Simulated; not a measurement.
# Zn2SeS (model structure): convergence and level of theory in optics

Aim: to see which settings the spectrum of Zn2SeS (model structure) depends on, and what each costs. The cell was made here by substitution or stacking, whether or not such a phase is known.

Program: an electronic-structure code. Level of theory: DFT, PBE, plane-wave PAW, default files, scalar-relativistic, independent-particle optical response without local fields. Results are calculated unless marked as measured.

Report form: the programs' logs are mostly left out.

## (1) The structure

The cell holds 4 atoms: 1 Se, 2 Zn and 1 S. Its edges and angles: a = 3.993 Å, b = 3.993 Å, c = 29.613 Å, α = 90.0°, β = 90.0°, γ = 90.0°. The Se of the upper face replaced by S in a single layer of ZnSe. Vacuum lies along c. The height across the vacuum is the one that the program set for its solve, not the one typed.

## (2) Relaxation

The structure was built or cut out here, so it is relaxed before any spectrum is computed.

This step: DFT, PBE, plane-wave PAW, default files, scalar-relativistic, relaxation.

Input file input.yaml:

```yaml
crystal:
  lattice:
    - [3.99312767, 0.0, 0.0]
    - [0.0, 3.99312767, 0.0]
    - [0.0, 0.0, 18.9900116]
  atoms:
    - { symbol: Se, position: [0.0, 0.0, 0.42346997] }
    - { symbol: Zn, position: [0.0, 0.5, 0.5] }
    - { symbol: Zn, position: [0.5, 0.0, 0.5] }
    - { symbol: S, position: [0.5, 0.5, 0.57653003] }
  periodic: [true, true, false]
kpoints:
  mp_grid: { grid: [7, 7, 1] }
scf:
  occupations: { method: fermi_dirac, width: 0.05 }
hamiltonian:
  xc: pbe
  pseudopotentials: { kind: paw }
output:
  forces: true
  stress: true
relax:
  f_tol: 0.02
  max_steps: 50
  cell: {}
```

Started as:

```bash
dft run input.yaml --threads 4 --pin off --max-ram 8192MiB --backend cpu --events-out ev --progress --plain --runs-dir out
```

Run time: 11 s. Hardware: 4 threads of Intel Xeon Platinum 8488C (Sapphire Rapids), shared host; peak memory 0.84 GiB.

With the open boundary the program solves in a cell lengthened to 29.6 Å along the normal; volumes below are of that cell.

Step by step:

```csv
step,energy less that of the first step (eV),largest force component (eV/Å),volume (Å³)
1,0.0000,0.8055,472.18
2,-0.0691,0.1953,479.30
3,-0.0740,0.0117,483.36
4,-0.0741,0.0194,484.69
5*,-0.0750,0.0198,484.69
```

Relaxation steps marked * repeat the geometry before them on a plane-wave basis chosen anew for their cell, so energy and pressure can jump there.

Forces are held to the 8 operations that the run works with; a distortion that breaks them can't arise in this run.

```csv
cell as run,before,after,change
a (Å),3.993,4.046,+1.3 %
b (Å),3.993,4.046,+1.3 %
```

The atoms that moved most (Å, along periodic axes as changes of fractional coordinates times the final cell, across vacuum about the mean position):

```csv
atom,dx,dy,dz,length
S4,0.000,0.000,-0.077,0.077
Zn2,0.000,0.000,0.044,0.044
Zn3,0.000,0.000,0.044,0.044
Se1,0.000,0.000,-0.011,0.011
```

The relaxed structure:

```cif
data_structure
_symmetry_space_group_name_H-M 'P 1'
_symmetry_Int_Tables_number 1
_cell_length_a 4.0457
_cell_length_b 4.0457
_cell_length_c 29.6132
_cell_angle_alpha 90.000
_cell_angle_beta 90.000
_cell_angle_gamma 90.000
_cell_volume 484.69
loop_
_atom_site_label
_atom_site_type_symbol
_atom_site_fract_x
_atom_site_fract_y
_atom_site_fract_z
_atom_site_occupancy
Se1 Se 0.00000 0.00000 0.27120 1
Zn2 Zn 0.00000 0.50000 0.32211 1
Zn3 Zn 0.50000 0.00000 0.32211 1
S4 S 0.50000 0.50000 0.36711 1
```

The relaxation ends with a largest force component of 0.020 eV/Å.

## (3) Spectrum

The spectrum is a sum over vertical transitions between filled and empty bands at the fixed density, so many empty bands are needed.

This step: DFT, PBE, plane-wave PAW, default files, scalar-relativistic, independent-particle optical response without local fields.

Input file input.yaml:

```yaml
crystal:
  lattice:
    - [4.0456670151, 0.0, 0.0]
    - [0.0, 4.0456670151, 0.0]
    - [0.0, 0.0, 29.6132246298]
  atoms:
    - { symbol: Se, position: [0.0, 0.0, 0.2711989188] }
    - { symbol: Zn, position: [0.0, 0.5, 0.3221115148] }
    - { symbol: Zn, position: [0.5, 0.0, 0.3221115148] }
    - { symbol: S, position: [0.5, 0.5, 0.3671139347] }
  periodic: [true, true, false]
kpoints:
  mp_grid: { grid: [7, 7, 1] }
scf:
  occupations: { method: fixed }
hamiltonian:
  xc: pbe
  pseudopotentials: { kind: paw }
output:
  optics:
    e_range: [0, 20]
    de: 0.05
    sigma: 0.15
    nscf_kmesh: { grid: [12, 12, 1] }
    bands: { spectra_wanted_up_to: 20 }
```

The job ended after 85 s (4 threads; peak memory 2.4 GiB).

This step gave:

```
static polarisability along x                         : 2.571 Å
onset (0.5 % absorbance, or the direct gap if higher) : 2.713 eV
strongest absorbance peak                             : 6.119 eV
peak absorbance                                       : 20.81 %
least direct gap on the mesh                          : 2.421 eV
bands summed                                          : 150
spectra valid up to                                   : 27.40 eV
program's estimate of the k-sum error in Im epsilon   : 0.11 %
electrons in the f-sum                                : 18.58
```

The absorbance of the free sheet, E ∥ x or y has structure finer than the step of the table below, so its rows give means over 1 eV, whole bins alone (the curve runs from 0 to 20 eV). Peaks (eV: height): 4.8: 14.7, 6.1: 20.8, 7.0: 18.8.

The absorbance of the free sheet, E ∥ x or y by photon energy; means over each step:

photon energy (eV), absorbance of the free sheet, E ∥ x or y (%) and a bar:
```
        1        0.0 
        2        0.0 
        3        1.7 ###
        4        7.7 ##############
        5       10.6 ####################
        6       15.3 #############################
        7       16.0 ##############################
        8        9.4 ##################
        9        6.4 ############
       10        4.3 ########
       11        3.4 ######
       12        3.1 ######
       13        3.0 ######
       14        2.2 ####
       15        2.2 ####
       16        2.4 #####
       17        2.0 ####
       18        2.0 ####
       19        1.9 ###
```

## (4) Spin-orbit coupling

Does spin-orbit coupling matter here? It needs spinor wave functions, so it costs several times more.

This step: DFT, PBE, plane-wave PAW, default files, with spin-orbit coupling, independent-particle optical response without local fields.

Edit input.yaml of step 3 so:

```diff
@@ -17,3 +17,6 @@
   xc: pbe
-  pseudopotentials: { kind: paw }
+  pseudopotentials: { kind: paw_fr }
+magnetization:
+  noncollinear: true
+  spin_orbit: true
 output:
```

It took 13 min on 4 threads; peak memory 6.6 GiB.

This step gave:

* static polarisability along x: 2.574 Å
* onset (0.5 % absorbance, or the direct gap if higher): 2.680 eV
* strongest absorbance peak: 6.120 eV
* peak absorbance: 20.38 %
* least direct gap on the mesh: 2.338 eV
* bands summed: 301
* spectra valid up to: 27.59 eV
* program's estimate of the k-sum error in Im epsilon: 0.1 %
* electrons in the f-sum: 18.60

The absorbance of the free sheet has structure finer than the step of the table below, so its rows give means over 0.5 eV, whole bins alone (the curve runs from 0 to 20 eV). Peaks (eV: height): base run 4.75: 14.7, 6.10: 20.8, 7.00: 18.8; spin-orbit coupling 4.75: 14.7, 6.10: 20.3.

The runs together. Table of absorbance of the free sheet by photon energy; means over each step:

```csv
photon energy (eV),base run (%),spin-orbit coupling (%)
2.0,5.3e-4,0.00169
2.5,0.152,0.209
3.0,1.93,1.93
3.5,3.41,3.46
4.0,8.09,8.08
4.5,12.1,12.0
5.0,10.8,10.8
5.5,7.76,7.95
6.0,17.7,17.5
6.5,17.1,17.1
7.0,17.2,17.0
7.5,11.8,11.8
8.0,8.97,9.02
8.5,8.59,8.58
9.0,6.15,6.21
9.5,4.73,4.74
10.0,4.42,4.35
10.5,3.62,3.64
11.0,3.32,3.32
11.5,3.07,3.05
12.0,2.93,3.02
12.5,3.76,3.64
13.0,2.98,3.02
13.5,2.34,2.36
14.0,2.20,2.21
14.5,2.11,2.11
15.0,2.28,2.28
15.5,2.21,2.21
16.0,2.48,2.51
16.5,2.42,2.39
17.0,1.87,1.89
17.5,1.99,2.00
18.0,1.98,1.97
18.5,1.95,1.96
19.0,1.86,1.85
19.5,1.74,1.75
```

The static polarisability stays at 2.57 Å, the least direct gap goes from 2.42 to 2.34 eV, the onset goes from 2.71 to 2.68 eV and the strongest peak stays at 6.12 eV, at 9.5 times the base run's time.

## (5) Uniaxial strain, x +6.0 %

Deforming the cell changes overlaps and with them gaps and oscillator strengths.

This step: DFT, PBE, plane-wave PAW, default files, scalar-relativistic, independent-particle optical response without local fields.

input.yaml, the sections that differ from step 4:

```yaml
crystal:
  lattice:
    - [4.288407036, 0.0, 0.0]
    - [0.0, 4.0456670151, 0.0]
    - [0.0, 0.0, 29.6132246298]
  atoms:
    - { symbol: Se, position: [0.0, 0.0, 0.2711989188] }
    - { symbol: Zn, position: [0.0, 0.5, 0.3221115148] }
    - { symbol: Zn, position: [0.5, 0.0, 0.3221115148] }
    - { symbol: S, position: [0.5, 0.5, 0.3671139347] }
  periodic: [true, true, false]
kpoints:
  mp_grid: { grid: [6, 7, 1] }
hamiltonian:
  xc: pbe
  pseudopotentials: { kind: paw }
# scf, output: as in step 4
# magnetization: removed
```

It took 2.9 min on 4 threads; peak memory 3 GiB; 11 min of CPU time.

Numbers from this step:

| Item | Value |
| --- | --- |
| static polarisability along x | 2.685 Å |
| onset (0.5 % absorbance, or the direct gap if higher) | 2.657 eV |
| strongest absorbance peak | 6.668 eV |
| peak absorbance | 19.78 % |
| least direct gap on the mesh | 2.081 eV |
| bands summed | 157 |
| spectra valid up to | 27.49 eV |
| electrons in the f-sum | 18.51 |

The atoms keep their fractional positions in the strained cell; they aren't relaxed.

The static polarisability goes from 2.57 to 2.68 Å, the least direct gap goes from 2.42 to 2.08 eV, the onset goes from 2.71 to 2.66 eV and the strongest peak goes from 6.12 to 6.67 eV, at 2.0 times the base run's time.

## (6) One more variant

In this try the input is made faulty on purpose, to show what that does.

Edit input.yaml of step 5 so:

```diff
@@ -2,3 +2,3 @@
   lattice:
-    - [4.288407036, 0.0, 0.0]
+    - [4.0456670151, 0.0, 0.0]
     - [0.0, 4.0456670151, 0.0]
@@ -12,5 +12,6 @@
 kpoints:
-  mp_grid: { grid: [6, 7, 1] }
+  mp_grid: { grid: [7, 7, 1] }
 scf:
   occupations: { method: fixed }
+  max_iter: 60
 hamiltonian:
@@ -23,3 +24,4 @@
     sigma: 0.15
-    nscf_kmesh: { grid: [12, 12, 1] }
+    nscf_kmesh: { grid: [1, 1, 1] }
     bands: { spectra_wanted_up_to: 20 }
+    kdotp_interpolation: "off"
```

Elapsed: 5.8 s, on 4 threads; peak memory 0.8 GiB.

The run finished. A setting was moved off its sound value on purpose, so it serves as a test and not as the result.

The fault put into the input: one k-point with the interpolation off (output.optics.kdotp_interpolation = "off" and output.optics.nscf_kmesh.grid = [1, 1, 1]).

The base run's input doesn't have this fault.

The static polarisability goes from 2.57 to 8.70 Å and the least direct gap stays at 2.42 eV, in 6.8 % of the base run's time.

The absorbance of the free sheet has structure finer than the step of the table below, so its rows give means over 0.5 eV, whole bins alone (the curve runs from 0 to 20 eV). Peaks (eV: height): sound run 4.75: 14.7, 6.10: 20.8, 7.00: 18.8; this run 2.80: 44.1, 3.60: 16.1, 4.55: 49.5, 5.85: 47.1, 7.00: 32.6, 11.30: 28.0, 15.40: 10.3.

The runs together. The absorbance of the free sheet by photon energy; means over each step:

```csv
photon energy (eV),sound run (%),this run (%)
1.5,0,0
2.0,5.3e-4,0.185
2.5,0.152,12.4
3.0,1.93,19.6
3.5,3.41,8.61
4.0,8.09,0.994
4.5,12.1,34.1
5.0,10.8,6.00
5.5,7.76,20.2
6.0,17.7,29.1
6.5,17.1,0.540
7.0,17.2,19.2
7.5,11.8,0.297
8.0,8.97,0.580
8.5,8.59,0.652
9.0,6.15,2.69
9.5,4.73,7.18
10.0,4.42,1.41
10.5,3.62,1.19
11.0,3.32,6.61
11.5,3.07,10.2
12.0,2.93,4.13
12.5,3.76,4.44
13.0,2.98,1.63
13.5,2.34,3.88
14.0,2.20,4.11
14.5,2.11,2.29
15.0,2.28,0.831
15.5,2.21,5.25
16.0,2.48,4.60
16.5,2.42,1.65
17.0,1.87,1.07
17.5,1.99,1.85
18.0,1.98,0.658
18.5,1.95,0.736
19.0,1.86,2.26
19.5,1.74,3.88
```

## (7) Functional LDA

Another local or semilocal functional on the same cell shows how much of the result is the choice of functional.

This step: DFT, LDA, plane-wave PAW, default files, scalar-relativistic, independent-particle optical response without local fields.

Edit input.yaml of step 6 so:

```diff
@@ -15,5 +15,4 @@
   occupations: { method: fixed }
-  max_iter: 60
 hamiltonian:
-  xc: pbe
+  xc: lda
   pseudopotentials: { kind: paw }
@@ -24,4 +23,3 @@
     sigma: 0.15
-    nscf_kmesh: { grid: [1, 1, 1] }
+    nscf_kmesh: { grid: [12, 12, 1] }
     bands: { spectra_wanted_up_to: 20 }
-    kdotp_interpolation: "off"
```

It took 85 s on 4 threads; peak memory 2.4 GiB; 5.5 min of CPU time.

Numbers from this step:

* static polarisability along x: 2.737 Å
* onset (0.5 % absorbance, or the direct gap if higher): 2.545 eV
* strongest absorbance peak: 6.041 eV
* peak absorbance: 21.23 %
* least direct gap on the mesh: 2.219 eV
* bands summed: 149
* spectra valid up to: 27.32 eV
* program's estimate of the k-sum error in Im epsilon: 0.11 %
* electrons in the f-sum: 18.58

The absorbance of the free sheet has structure finer than the step of the table below, so its rows give means over 0.5 eV, whole bins alone (the curve runs from 0 to 20 eV). Peaks (eV: height): base run 4.75: 14.7, 6.10: 20.8, 7.00: 18.8; functional LDA 4.55: 14.9, 6.05: 21.2.

The runs together. Table of absorbance of the free sheet by photon energy; means over each step:

```csv
photon energy (eV),base run (%),functional LDA (%)
1.5,0,0
2.0,5.3e-4,0.0118
2.5,0.152,0.602
3.0,1.93,2.43
3.5,3.41,4.46
4.0,8.09,9.81
4.5,12.1,13.5
5.0,10.8,8.64
5.5,7.76,8.62
6.0,17.7,19.3
6.5,17.1,16.5
7.0,17.2,16.2
7.5,11.8,10.7
8.0,8.97,8.45
8.5,8.59,8.07
9.0,6.15,5.70
9.5,4.73,4.56
10.0,4.42,4.10
10.5,3.62,3.43
11.0,3.32,3.18
11.5,3.07,3.08
12.0,2.93,2.76
12.5,3.76,3.70
13.0,2.98,2.86
13.5,2.34,2.27
14.0,2.20,2.18
14.5,2.11,2.05
15.0,2.28,2.22
15.5,2.21,2.16
16.0,2.48,2.37
16.5,2.42,2.41
17.0,1.87,1.83
17.5,1.99,1.91
18.0,1.98,1.99
18.5,1.95,1.87
19.0,1.86,1.87
19.5,1.74,1.74
```

The static polarisability goes from 2.57 to 2.74 Å, the least direct gap goes from 2.42 to 2.22 eV, the onset goes from 2.71 to 2.54 eV and the strongest peak goes from 6.12 to 6.04 eV, at about the same cost.

## (8) Sum at the mesh points, 12×12×1

How good is the plain sum over mesh points?

This step: DFT, PBE, plane-wave PAW, default files, scalar-relativistic, independent-particle optical response without local fields.

Edit input.yaml of step 7 so:

```diff
@@ -16,3 +16,3 @@
 hamiltonian:
-  xc: lda
+  xc: pbe
   pseudopotentials: { kind: paw }
@@ -24,2 +24,3 @@
     nscf_kmesh: { grid: [12, 12, 1] }
+    kdotp_interpolation: "off"
     bands: { spectra_wanted_up_to: 20 }
```

Run time: 63 s. Hardware: 4 threads; peak memory 2.3 GiB; 4 min of CPU time.

This step gave:

```
static polarisability along x : 2.572 Å
least direct gap on the mesh  : 2.421 eV
bands summed                  : 150
spectra valid up to           : 27.40 eV
electrons in the f-sum        : 18.59
```

The sum runs over mesh points 0.13 Å⁻¹ apart with no interpolation, so peaks are partly noise of the mesh and static values carry its error.

The absorbance of the free sheet has structure finer than the step of the table below, so its rows give means over 0.5 eV, whole bins alone (the curve runs from 0 to 20 eV). Peaks (eV: height): base run 4.75: 14.7, 6.10: 20.8, 7.00: 18.8; sum at the mesh points, 12×12×1 4.55: 14.3, 6.20: 21.6.

The runs together. Absorbance of the free sheet against photon energy; means over each step:

```csv
photon energy (eV),base run (%),"sum at the mesh points, 12×12×1 (%)"
2.0,5.3e-4,0.00133
2.5,0.152,0.188
3.0,1.93,1.81
3.5,3.41,3.53
4.0,8.09,7.77
4.5,12.1,12.7
5.0,10.8,10.3
5.5,7.76,8.31
6.0,17.7,17.0
6.5,17.1,17.4
7.0,17.2,16.5
7.5,11.8,12.8
8.0,8.97,8.42
8.5,8.59,8.76
9.0,6.15,5.98
9.5,4.73,4.88
10.0,4.42,4.52
10.5,3.62,3.30
11.0,3.32,3.54
11.5,3.07,2.99
12.0,2.93,2.84
12.5,3.76,3.92
13.0,2.98,2.88
13.5,2.34,2.34
14.0,2.20,2.23
14.5,2.11,2.17
15.0,2.28,2.20
15.5,2.21,2.19
16.0,2.48,2.51
16.5,2.42,2.46
17.0,1.87,1.79
17.5,1.99,2.00
18.0,1.98,2.03
18.5,1.95,1.95
19.0,1.86,1.81
19.5,1.74,1.73
```

The static polarisability stays at 2.57 Å and the least direct gap stays at 2.42 eV, in 74 % of the base run's time.

## (9) Cost and result

Missteps, static runs and runs along another axis are left out of this table.

Times are for 4 threads of Intel Xeon Platinum 8488C (Sapphire Rapids), shared host. Results by setting:

```csv
no.,run,static polarisability along x (Å),least direct gap on the mesh (eV),time,memory (GiB)
1,spectrum,2.571,2.421,85 s,2.4
2,spin-orbit coupling,2.574,2.338,13 min,6.6
3,"uniaxial strain, x +6.0 %",2.685,2.081,2.9 min,3.0
4,functional LDA,2.737,2.219,85 s,2.4
5,"sum at the mesh points, 12×12×1 (k not converged)",2.572,2.421,63 s,2.3
```

## (10) Results

* static polarisability along x: 2.57 Å
* onset (0.5 % absorbance, or the direct gap if higher): 2.71 eV
* strongest absorbance peak: 6.12 eV
* peak absorbance: 20.8 %

**Reading.** The static polarisability, missteps apart, moves most in “functional LDA” (+6 %) and “uniaxial strain, x +6.0 %” (+4 %). It changes by under 1 % in “spin-orbit coupling” and “sum at the mesh points, 12×12×1”. In the base run the highest peak of the absorbance is 20.8 % of normally incident light, at 6.12 eV (E ∥ x, up to 20 eV). Across the runs of step 9 the static polarisability along x runs from 2.57 Å (spectrum) to 2.74 Å (functional LDA), while the wall time spans a factor of 13. Excitons and phonon-assisted transitions are missing, and so are local fields; PBE gaps are as a rule too small, which pulls the onset down and the polarisability up. In the base run ε includes the program's bounded estimate of what the bands above those summed add. In the base run the cell is 29.6 Å high, and the in-plane polarisability is (ε − 1) times that height over 4π; a run in another cell uses its own height.

[Logs are printed without paths, hosts, clocks, repeated set-up lines and the standing remarks that a program may print on its own settings, such as how far it seeks lower states.]

[Hosts, paths, dates, database ids (printed as entryN), source tags and the programs' standing remarks are cut or masked in the printed files.]
